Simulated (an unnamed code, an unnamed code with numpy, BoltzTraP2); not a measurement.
## FeAs2 (Lollingite): electron mobility, acoustic against temperature, fitted and tested on a withheld row

System: FeAs2 (Lollingite), 2 Fe and 4 As in the cell, space group Pnnm. Cell as run: a = 5.301, b = 5.986, c = 2.882 Å, angles 90.0, 90.0, 90.0°, 6 atoms. From the study “FeAs2 (Lollingite): polar coupling, polarons and model mobilities”.

Method: DFT LDA, scalar-relativistic, plane waves, PAW (unnamed code). Settings shared by all rows: cutoff 420 eV. The relaxation-time mobilities include in-scattering, computed again from the inputs after a first pass without it. The continuum model cannot tell whether a carrier traps itself on a few atoms, as holes do in many halides and oxides. Two models stand side by side: the polaron model dresses the carrier and counts polar modes alone, while the relaxation-time model keeps the bare mass and adds acoustic and impurity scattering, so their mobilities need not agree. Hellwarth's formula also reads low where kT is well under the phonon energy, by about 3kT/2ħω. These are closed-form models on parabolic, isotropic bands, good for trends.

Models at n = N_ionised = 1e16 cm^-3; no intervalley or optical deformation scattering.

Results; the value marked ? is withheld:

```csv
temperature (K),"electron mobility, acoustic (cm²/Vs)"
100,32000
150,17400
200,11300
300,6160
400,?
500,2860
700,1730
```

**Question.** Fit the rows given and predict the electron mobility, acoustic at temperature = 400 K.

**Law.** Phonon-limited mobilities often follow a power of the temperature over a limited range, a straight line of ln μ against ln T. Only rows from 200 K up are used. In symbols, ln μ = c0 + c1 ln T, with electron mobility, acoustic in cm²/Vs.

**Fit.** Least squares on 4 rows: the means are 5.94195 for ln T and 8.36822 for ln μ; the sums about the means are Sxx = 0.916402 and Sxy = -1.3733. So c1 = Sxy/Sxx = -1.4986 and c0 = 8.36822 − c1 × 5.94195 = 17.273.

```csv
temperature (K),ln T,ln μ,computed,fit,computed − fit
200,5.2983,9.3326,11300,11304.6,-4.6
300,5.7038,8.7258,6160,6156.6,3.4
500,6.2146,7.9586,2860,2863.5,-3.5
700,6.5511,7.4559,1730,1729.4,0.6
```

The exponent is c1 = -1.5, so μ goes as T^-1.5 over this range. This recovers the T^(−3/2) law that the deformation-potential formula has built in.

**Prediction.** At temperature = 400 K, ln T = 5.9915, the fit gives ln μ = 8.2941, so the law predicts 4000.4 cm²/Vs. The computed value is 4000 cm²/Vs, within one unit of its last digit of the prediction. The row lies between fitted rows, so this is an interpolation.

Wall times in the study that this comes from, which may hold more runs than are used here (LDA, FeAs2, 6 atoms), all on 4 threads of Arm Neoverse V1, shared host:

| program | run | k-mesh | cutoff | dense mesh | runs | wall time |
| --- | --- | --- | --- | --- | --- | --- |
| unnamed code | SCF | 4×4×6 | 420 eV | – | 1 | 4 s |
| unnamed code | relaxation of atoms | 8×6×12 | 420 eV | – | 1 | 63 s |
| unnamed code | SCF, dense-mesh levels and bands, from a saved state | 8×6×12 | 420 eV | 10×8×18 | 1 | 28 s |
| unnamed code | SCF and states at listed k-points, from a saved state | 8×6×12 | 420 eV | – | 3 | 12 to 20 s each |
| BoltzTraP2 | BoltzTraP2 interpolation and integration | – | – | 10×8×18 | 1 | 7.2 s |
| unnamed code | relaxation of atoms and states at listed k-points | 6×6×10 | 420 eV | – | 8 | 26 to 29 s each |
| unnamed code | relaxation of atoms | 6×6×10 | 420 eV | – | 1 | 14 s |
| unnamed code | DFPT phonons | 8×6×12 | 420 eV | – | 1 | 12 min |

[Launcher and loader lines and one remark on files are left out of these logs.]

[Logs are printed without paths, hosts, clocks, repeated set-up lines and the standing remarks that a program may print on its own settings, such as how far it seeks lower states.]

[Hosts, paths, dates, database ids (printed as entryN), source tags and the programs' standing remarks are cut or masked in the printed files.]
